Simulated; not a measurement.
**The self-interstitial Li_i (8-fold void) in LiF (Fm-3m) at charge 0**

Aim: the structure, spin and electronic states of Li_i (8-fold void) in LiF (Fm-3m) with charge 0. The model is a cell of 54 host atoms with 1 Li put in.

Program: an electronic-structure code. Level of theory: plane-wave PAW DFT, PBEsol and HSE06; relaxation and single points of a defect supercell. Results are calculated unless marked as measured.

### 1. The starting structure

The cell holds 55 atoms: 28 Li and 27 F. Cell: a = 8.499 Å, b = 8.499 Å, c = 8.499 Å, α = 60.0°, β = 60.0°, γ = 60.0°. It derives from LiF (space group Fm-3m). Nearest the centre at fractional (0.083, 0.750, 0.750): Li55 at 0.00 Å, Li17 at 1.73 Å, F54 at 1.73 Å, F16 at 1.73 Å, F12 at 1.73 Å, Li5 at 1.73 Å, Li13 at 1.73 Å, Li35 at 1.73 Å.

Coordinates:

```xyz
55
Lattice="0.0000 6.0099 6.0099 6.0099 0.0000 6.0099 6.0099 6.0099 0.0000" Properties=species:S:1:pos:R:3 pbc="T T T"
Li    0.0000    0.0000    0.0000
F     2.0033    2.0033    2.0033
Li    2.0033    2.0033    0.0000
F     4.0066    4.0066    2.0033
Li    4.0066    4.0066    0.0000
F     6.0099    6.0099    2.0033
Li    2.0033    0.0000    2.0033
F     4.0066    2.0033    4.0066
Li    4.0066    2.0033    2.0033
F     6.0099    4.0066    4.0066
Li    6.0099    4.0066    2.0033
F     8.0132    6.0099    4.0066
Li    4.0066    0.0000    4.0066
F     6.0099    2.0033    6.0099
Li    6.0099    2.0033    4.0066
F     8.0132    4.0066    6.0099
Li    8.0132    4.0066    4.0066
F    10.0165    6.0099    6.0099
Li    0.0000    2.0033    2.0033
F     2.0033    4.0066    4.0066
Li    2.0033    4.0066    2.0033
F     4.0066    6.0099    4.0066
Li    4.0066    6.0099    2.0033
F     6.0099    8.0132    4.0066
Li    2.0033    2.0033    4.0066
F     4.0066    4.0066    6.0099
Li    4.0066    4.0066    4.0066
F     6.0099    6.0099    6.0099
Li    6.0099    6.0099    4.0066
F     8.0132    8.0132    6.0099
Li    4.0066    2.0033    6.0099
F     6.0099    4.0066    8.0132
Li    6.0099    4.0066    6.0099
F     8.0132    6.0099    8.0132
Li    8.0132    6.0099    6.0099
F    10.0165    8.0132    8.0132
Li    0.0000    4.0066    4.0066
F     2.0033    6.0099    6.0099
Li    2.0033    6.0099    4.0066
F     4.0066    8.0132    6.0099
Li    4.0066    8.0132    4.0066
F     6.0099   10.0165    6.0099
Li    2.0033    4.0066    6.0099
F     4.0066    6.0099    8.0132
Li    4.0066    6.0099    6.0099
F     6.0099    8.0132    8.0132
Li    6.0099    8.0132    6.0099
F     8.0132   10.0165    8.0132
Li    4.0066    4.0066    8.0132
F     6.0099    6.0099   10.0165
Li    6.0099    6.0099    8.0132
F     8.0132    8.0132   10.0165
Li    8.0132    8.0132    8.0132
F    10.0165   10.0165   10.0165
Li    9.0148    5.0082    5.0082
```

Known beforehand: the electronic dielectric constant, 2.09, and the static one, 9.46, from a response run on this crystal (DFPT, PBEsol) at that run's own cell.

The cell's shortest repeat is 8.5 Å.

The total moment is held at 1 μB.

### 2. Geometry, PBEsol

Random displacements of about 0.05 Å break the site symmetry at the start, so that the relaxation can reach a distorted minimum if there is one. Forces are taken at one point at (¼, ¼, ¼). The electron count is odd, so at least one spin is unpaired; this run locks the moment at 1 μB.

File q0_M1.relax/input.yaml:

```yaml
crystal:
  lattice:
    - [0.0, 2.00329385, 2.00329385]
    - [2.00329385, 0.0, 2.00329385]
    - [2.00329385, 2.00329385, 0.0]
  atoms:
    - { symbol: Li, position: [0.0, 0.0, 0.0] }
    - { symbol: F, position: [0.5, 0.5, 0.5] }
  supercell: [3, 3, 3]
  defects: [{ interstitial: { symbol: Li, position: [0.083333, 0.75, 0.75] } }]
basis:
  ecutwfc: 420
  xc_grid: 2
hamiltonian:
  xc: pbesol
  pseudopotentials: { kind: paw, paw: { folder: soft_1 }, xc_functional: pbe }
kpoints:
  mp_grid: { grid: [1, 1, 1], shift: [0.25, 0.25, 0.25] }
magnetization:
  spin_polarized: true
  initial_magnetization: 1
  spin_locking: { lock_magnetization: hard }
scf:
  occupations: { method: fixed }
  max_iter: 60
output:
  forces: true
  charged_corrections:
    epsilon: 2.09
    static_epsilon: 9.46
    defect_position: [0.083333, 0.75, 0.75]
relax:
  f_tol: 0.02
  max_steps: 60
  random_displacement: { amplitude: 0.05, seed: 2153 }
checkpoint:
  write: "../q0_M1.relax.run"
  compress: false
  write_wavefunctions: true
  write_every: 100000
```

Run with:

```
$ dft run input.yaml --threads 4 --pin off --max-ram 14131MiB --backend cpu --events-out ev --progress --plain --runs-dir out
```

Numbers of over 12 decimals in the logs are rounded to 6 here.

The program printed:

```text
[... repeated set-up lines and file paths are left out, and long positions are rounded to six places ...]
Engine: dft, aarch64-unknown-linux-gnu
Pseudopotentials: kind: paw
Pseudopotential: Li, paw, valence charge 3, recommended cutoff 420 eV (normal), soft_1/Li.paw
Pseudopotential: F, paw, valence charge 7, recommended cutoff 420 eV (normal), soft_1/F.paw
Functional definition: PBEsol
  exchange = pbesol_x
  correlation = pbesol_c
Crystal: 55 atoms, lattice volume = 434.138 Å³
Basis set: ecut = 420 eV, 8441 PW (Γ), exchange–correlation on 120×120×120 points (8 copies of the dense FFT grid, shifted against one another)
Bands: 192, of which v1, the nominal top of the filled ones, is band 137 counted from 1 (136 counted from 0)
Symmetry: 1 space group operations
k-points: 1
Non-local potential: Li, projectors of the file, l = 0: 3, l = 1: 2, l = 2: 1
Non-local potential: F, projectors of the file, l = 0: 2, l = 1: 2, l = 2: 1
PAW form: soft (Blöchl's): semilocal exchange-correlation on the pseudo side does not see the compensation charge
PAW frozen core: F, regenerated for the run's functional, and the local potential with it (the file was generated under x = pbe(κ = 0.804, μ = 0.219515), c = pbe(β = 0.066725))
PAW one-centre angular grid: Li, 110 points (default); XC on 64 Gauss nodes
PAW one-centre angular grid: F, 110 points (default); XC on 64 Gauss nodes
Initial density: superposition of atomic densities (chi_scale 0.1, normalization cell, long waves kept (reshape's long-wave potential 0.26 eV rms))
Starting moments: Σ|m| = 1 μB on 55 of 55 sites
Initial wavefunctions: pseudopotential atomic-orbital guess
Functional: x = pbesol(κ = 0.804, μ = 0.123457), c = pbesol(β = 0.046)
SCF iter   1: F=—  HF=-27371.854878 eV  |F-HF|=—  |Δ(HF+E_count)|=         —  Δρ=3.55e-2 (↑3.32e-2 ↓3.55e-2)  dr2=1.45e1  dr2_m=4.50e-2  M=1.000 μB ∫|m|=1.002 μB  β_m=0.30  ethr=3.10e-3  ⟨swp⟩=5.0  Hψ=1388  notcnv=0  defer=100
preconditioner: auto → Resta (q_TF=auto, 2.525 Å⁻¹)  ε∞=3.3  [insulator: Δε(μ)=0.650 eV  Ē_g=14.975 eV  n_scr=112 (ndim 8)  ℏωp=22.8 eV  f_vac=0.000  ε∞_Penn≈3.3]
spin=Collinear: Resta preconditioning applied to the charge; magnetization (m = ρ↑ − ρ↓) channel mixes plain (no charge-response kernel on spin).
SCF iter   2: F=—  HF=-27371.169398 eV  |F-HF|=—  |Δ(HF+E_count)|=   6.85e-1  Δρ=2.34e-2 (↑2.11e-2 ↓2.34e-2)  dr2=5.85e0  dr2_m=1.43e-2  M=1.000 μB ∫|m|=1.006 μB  β_m=0.53  ethr=3.10e-3  ⟨swp⟩=2.0  Hψ=409  notcnv=0  defer=102
SCF iter   3: F=—  HF=-27372.089282 eV  |F-HF|=—  |Δ(HF+E_count)|=   9.20e-1  Δρ=7.31e-3 (↑6.71e-3 ↓7.31e-3)  dr2=6.26e-1  dr2_m=1.44e-3  M=1.000 μB ∫|m|=1.021 μB  β_m=0.61  ethr=2.14e-3  ⟨swp⟩=2.5  Hψ=527  notcnv=0  defer=101
SCF iter   4: F=—  HF=-27372.128167 eV  |F-HF|=—  |Δ(HF+E_count)|=   3.89e-2  Δρ=1.26e-3 (↑1.26e-3 ↓1.23e-3)  dr2=1.58e-2  dr2_m=2.85e-4  M=1.000 μB ∫|m|=1.032 μB  β_m=0.78  ethr=2.29e-4  ⟨swp⟩=2.5  Hψ=516  notcnv=0  defer=106
SCF iter   5: F=—  HF=-27372.145303 eV  |F-HF|=—  |Δ(HF+E_count)|=   1.71e-2  Δρ=6.08e-4 (↑6.08e-4 ↓5.83e-4)  dr2=3.30e-3  dr2_m=1.08e-5  M=1.000 μB ∫|m|=1.033 μB  β_m=0.71  ethr=5.80e-6  ⟨swp⟩=2.5  Hψ=568  notcnv=0  defer=107
SCF iter   6: F=—  HF=-27372.145814 eV  |F-HF|=—  |Δ(HF+E_count)|=   5.11e-4  Δρ=1.23e-4 (↑1.23e-4 ↓1.23e-4)  dr2=1.29e-4  dr2_m=1.85e-6  M=1.000 μB ∫|m|=1.033 μB  β_m=0.73  ethr=1.21e-6  ⟨swp⟩=2.0  Hψ=556  notcnv=0  defer=107
SCF iter   7: F=—  HF=-27372.145921 eV  |F-HF|=—  |Δ(HF+E_count)|=   1.07e-4  Δρ=2.61e-5 (↑2.61e-5 ↓2.49e-5)  dr2=5.49e-6  dr2_m=3.39e-7  M=1.000 μB ∫|m|=1.034 μB  β_m=0.86  ethr=4.73e-8  ⟨swp⟩=2.0  Hψ=473  notcnv=0  defer=107
SCF iter   8: F=-27372.145933 eV  HF=-27372.145934 eV  |F-HF|=2.26e-7  |Δ(HF+E_count)|=   1.24e-5  Δρ=7.09e-6 (↑7.09e-6 ↓6.45e-6)  dr2=5.18e-7  dr2_m=8.72e-9  M=1.000 μB ∫|m|=1.034 μB  ethr=2.01e-9  ⟨swp⟩=3.0  Hψ=843  notcnv=0
SCF 1 converged in 8 iterations: F = -27372.145933 eV  dr2 = 5.18e-7
  greatest PAW one-centre occupation: 1.001 electrons in one spin orbital (limit 2), on the Li atom at site 54 (counted from 0), in its partial waves of l = 0
relax step   1: F+E_penalty+E_count = -27372.14593332 eV  Δ(F+E_penalty+E_count) = +0.000e0 eV  max|allowed force component| = 2.286e0 eV/Å  Δτ_max = 0.0000 Å  (8 SCF iters, dr2 threshold 1.00e-5 eV, accepted)
[... the SCF cycles and remarks between the steps are left out from here to the last step ...]
relax step   2: F+E_penalty+E_count = -27373.35210113 eV  Δ(F+E_penalty+E_count) = -1.206e0 eV  max|allowed force component| = 1.643e0 eV/Å  Δτ_max = 0.0954 Å  (5 SCF iters, dr2 threshold 1.00e-4 eV, accepted)
relax step   3: F+E_penalty+E_count = -27374.66653294 eV  Δ(F+E_penalty+E_count) = -1.314e0 eV  max|allowed force component| = 6.523e-1 eV/Å  Δτ_max = 0.2000 Å  (6 SCF iters, dr2 threshold 1.00e-4 eV, accepted)
relax step   4: F+E_penalty+E_count = -27374.96522742 eV  Δ(F+E_penalty+E_count) = -2.987e-1 eV  max|allowed force component| = 2.039e-2 eV/Å  Δτ_max = 0.1664 Å  (6 SCF iters, dr2 threshold 6.71e-5 eV, accepted)
relax step   5: F+E_penalty+E_count = -27374.96523055 eV  Δ(F+E_penalty+E_count) = -3.131e-6 eV  max|allowed force component| = 2.053e-2 eV/Å  Δτ_max = 0.0000 Å  (4 SCF iters, accepted)
SCF iter   1: F=—  HF=-27374.964810 eV  |F-HF|=—  |Δ(HF+E_count)|=         —  Δρ=4.99e-4 (↑4.59e-4 ↓4.99e-4)  dr2=1.19e-3  dr2_m=1.65e-5  M=1.000 μB ∫|m|=1.032 μB  β_m=0.30  ethr=1.00e-5  ⟨swp⟩=5.0  Hψ=679  notcnv=0  defer=107
SCF iter   2: F=—  HF=-27374.965103 eV  |F-HF|=—  |Δ(HF+E_count)|=   2.93e-4  Δρ=3.53e-4 (↑3.22e-4 ↓3.53e-4)  dr2=6.03e-4  dr2_m=8.28e-6  M=1.000 μB ∫|m|=1.032 μB  β_m=0.65  ethr=4.34e-7  ⟨swp⟩=1.0  Hψ=400  notcnv=0  defer=105
SCF iter   3: F=—  HF=-27374.965448 eV  |F-HF|=—  |Δ(HF+E_count)|=   3.45e-4  Δρ=5.75e-5 (↑5.41e-5 ↓5.75e-5)  dr2=3.79e-5  dr2_m=1.34e-7  M=1.000 μB ∫|m|=1.032 μB  β_m=0.59  ethr=2.21e-7  ⟨swp⟩=2.0  Hψ=507  notcnv=0  defer=95
SCF iter   4: F=—  HF=-27374.966019 eV  |F-HF|=—  |Δ(HF+E_count)|=   5.71e-4  Δρ=1.57e-5 (↑1.56e-5 ↓1.57e-5)  dr2=2.12e-6  dr2_m=5.87e-8  M=1.000 μB ∫|m|=1.032 μB  β_m=0.80  ethr=1.39e-8  ⟨swp⟩=2.0  Hψ=493  notcnv=0  defer=94
SCF iter   5: F=—  HF=-27374.966020 eV  |F-HF|=—  |Δ(HF+E_count)|=   6.88e-7  Δρ=3.38e-6 (↑2.84e-6 ↓3.38e-6)  dr2=1.15e-7  dr2_m=1.33e-9  M=1.000 μB ∫|m|=1.032 μB  β_m=0.82  ethr=7.76e-10  ⟨swp⟩=2.0  Hψ=553  notcnv=0  defer=94
SCF iter   6: F=-27374.966020 eV  HF=-27374.966020 eV  |F-HF|=2.84e-8  |Δ(HF+E_count)|=   2.33e-8  Δρ=2.05e-6 (↑2.05e-6 ↓1.93e-6)  dr2=3.85e-8  dr2_m=2.23e-10  M=1.000 μB ∫|m|=1.032 μB  ethr=3.66e-11  ⟨swp⟩=3.0  Hψ=828  notcnv=0
SCF 6 converged in 6 iterations: F = -27374.966020 eV  dr2 = 3.85e-8
relax step   6: F+E_penalty+E_count = -27374.96601968 eV  Δ(F+E_penalty+E_count) = -7.891e-4 eV  max|allowed force component| = 1.109e-2 eV/Å  Δτ_max = 0.0109 Å  (6 SCF iters, accepted)
NSCF: frozen V_eff on 1 k-points
the band table was solved once a step of the walk had ended and its energy, with any forces and stress, was formed, with the checks that follow a solve (1824 applications of the Hamiltonian). They found nothing against the state; [...]
SCF converged after 6 iterations
Stability checked in part: among states of this total moment the steps that led to this state did not find it unstable. No probe was made; neither looks for a lower state of another moment (fixed_total_moment; see scf.lower_state_search)
Magnetization: 1.0000 μB (137.0000 up, 136.0000 down)
Absolute magnetization: 1.0357 μB (∫|ρ↑−ρ↓|, with the PAW one-centre terms)
Spin contamination: 0.0005 ħ² per cell (⟨S²⟩ above its minimum at these occupations)
Per-site moments (μB) at R_I (Å): [(0.00544865, 0.818505), (0.00229653, 0.818792), (0.00582001, 0.818791), [... 52 left out ...]
Free energy (F): -27374.966020 eV
Harris-Foulkes:  -27374.966020 eV  (|F-HF|=2.84e-8)
Internal energy: -27374.966020 eV  (E = F + TS)
E sigma→0 (E₀):  -27374.966020 eV
Fermi energy:    10.171179 (↑ 10.171179, ↓ 1.074742) eV
--- Per-component energies (eV) ---
  E_band       = -3186.181002
  E_kinetic    = 5857.551045
  E_local      = -17550.391582  (includes V_loc(G=0)·N_el)
  E_nonlocal   = 1821.503562
  E_hartree    = 6063.932981
  E_xc         = -2331.424245
  E_vxc        = -3012.356941  (∫ρ·V_xc dr)
  E_paw        = -5988.025718  (= ΣΔE_a)
  E_vpaw       = -2430.370947  (= ΣTr[D̂ρ^β])
  E_aug_tail   = 0.026572  (compensation charges beyond the density's cutoff)
  E_ewald      = -15249.284586
  E_core_change = 1.145952  (= ΣΔE_core)
  E_smearing   = -0.000000  (= −TS)
  E_closure    = -0.000000  (closes the sum)
  Σ components = -27374.966020   (vs F -27374.966020, Δ=0.00e0)
--- Forces (eV/Å), atoms counted from 1 ---
  atom   1  Li    -0.00485923    -0.00052242    -0.00187759
  atom   2  F     -0.00806564    -0.00021905    -0.00097760
  [... 2 atoms left out ...]
  atom   5  Li    -0.00177936     0.00150749    -0.00011956
  [... 6 atoms left out ...]
  atom  12  F     -0.00261639     0.00183952    -0.00359529
  atom  13  Li    -0.00246072    -0.00024193     0.00006650
  [... 2 atoms left out ...]
  atom  16  F     -0.00025691    -0.00347026     0.00301533
  atom  17  Li    -0.00214782     0.00061300     0.00074543
  atom  18  F      0.00697186     0.00083041     0.00490409
  [... 16 atoms left out ...]
  atom  35  Li    -0.00135898    -0.00140650    -0.00287707
  [... 12 atoms left out ...]
  atom  48  F      0.00408953     0.00559856    -0.00670039
  [... 5 atoms left out ...]
  atom  54  F      0.00578302    -0.00431997    -0.00265419
  atom  55  Li    -0.00171444     0.00386850     0.00122773
  max |Σ_I F_I| component: 1.61e-5 eV/Å
--- Band table (eV) ---
  k-point 0 ↑: bands = ["-39.3849", "-39.2681", "-39.2620", "-39.2598", [... 184 left out ...] "18.3415", "18.3677", "18.8823", "19.2084"]
  k-point 0 ↓: bands = ["-39.3521", "-39.2360", "-39.2309", "-39.2290", [... 184 left out ...] "18.4713", "18.4757", "18.9981", "19.3368"]
--- Relaxed structure (6 steps of the walk, 6 accepted, 0 SCFs on fresh bases) ---
  F+E_penalty+E_count = -27374.96601968 eV   max|allowed force component| = 1.109e-2 eV/Å
  atoms:
    - { symbol: Li, position: [0.000331, 0.001500, 0.000925] }
    - { symbol: F, position: [0.166830, 0.166862, 0.166183] }
    [... 2 atoms left out ...]
    - { symbol: Li, position: [-0.018228, 0.055817, 0.647393] }
    [... 6 atoms left out ...]
    - { symbol: F, position: [0.168407, 0.497351, 0.833912] }
    - { symbol: Li, position: [-0.018071, 0.648090, 0.054919] }
    [... 2 atoms left out ...]
    - { symbol: F, position: [0.168441, 0.834463, 0.496534] }
    - { symbol: Li, position: [-0.018896, 0.647624, 0.646954] }
    - { symbol: F, position: [0.167889, 0.833534, 0.833215] }
    [... 16 atoms left out ...]
    - { symbol: Li, position: [0.389194, 0.648178, 0.647666] }
    [... 12 atoms left out ...]
    - { symbol: F, position: [0.831027, 0.497302, 0.832494] }
    [... 5 atoms left out ...]
    - { symbol: F, position: [0.830940, 0.834425, 0.833907] }
    - { symbol: Li, position: [0.083254, 0.749781, 0.748901] }
```

It took 40 s on 4 threads of Arm Neoverse V1, shared host; peak memory 1.2 GiB.

Step by step:

| step | energy less that of the first step (eV) | largest force component (eV/Å) |
| --- | --- | --- |
| 1 | 0.0000 | 2.2860 |
| 2 | -1.2062 | 1.6429 |
| 3 | -2.5206 | 0.6523 |
| 4 | -2.8193 | 0.0204 |
| 5 | -2.8193 | 0.0205 |
| 6 | -2.8201 | 0.0111 |

The atoms that moved most (Å, from the sites as typed, ahead of the random displacement, the mean shift of all atoms taken out):

| atom | dx | dy | dz | length |
| --- | --- | --- | --- | --- |
| Li17 | -0.229 | -0.230 | -0.230 | 0.398 |
| Li5 | 0.224 | -0.224 | 0.224 | 0.388 |
| Li13 | 0.223 | 0.223 | -0.222 | 0.386 |
| Li35 | -0.221 | 0.223 | 0.223 | 0.385 |
| F52 | -0.018 | -0.032 | -0.017 | 0.041 |
| F48 | -0.017 | -0.017 | -0.032 | 0.040 |
| F10 | -0.031 | -0.018 | -0.017 | 0.040 |
| F4 | 0.018 | -0.015 | 0.031 | 0.039 |

The largest force component ends at 0.0111 eV/Å, within the tolerance of 0.02 eV/Å. The energy fell by 2.82 eV, counted from the randomly displaced start.

Neighbours of Li55 at the end:

```csv
atom,distance (Å)
F54,1.751
F16,1.751
F12,1.752
F18,1.754
Li35,2.123
Li13,2.124
Li5,2.124
Li17,2.125
```

(Part 1 of 3 ends here.)

[Logs are printed without paths, hosts, clocks, repeated set-up lines and the standing remarks that a program may print on its own settings, such as how far it seeks lower states.]

[Hosts, paths, dates, database ids (printed as entryN), source tags and the programs' standing remarks are cut or masked in the printed files.]

[A defect's name tells the site on which it was built; relaxed atoms can leave that site.]

[For some hosts the program warned that the k-mesh of the response run may be too coarse for force constants and the static dielectric constant; such warnings are not shown here.]
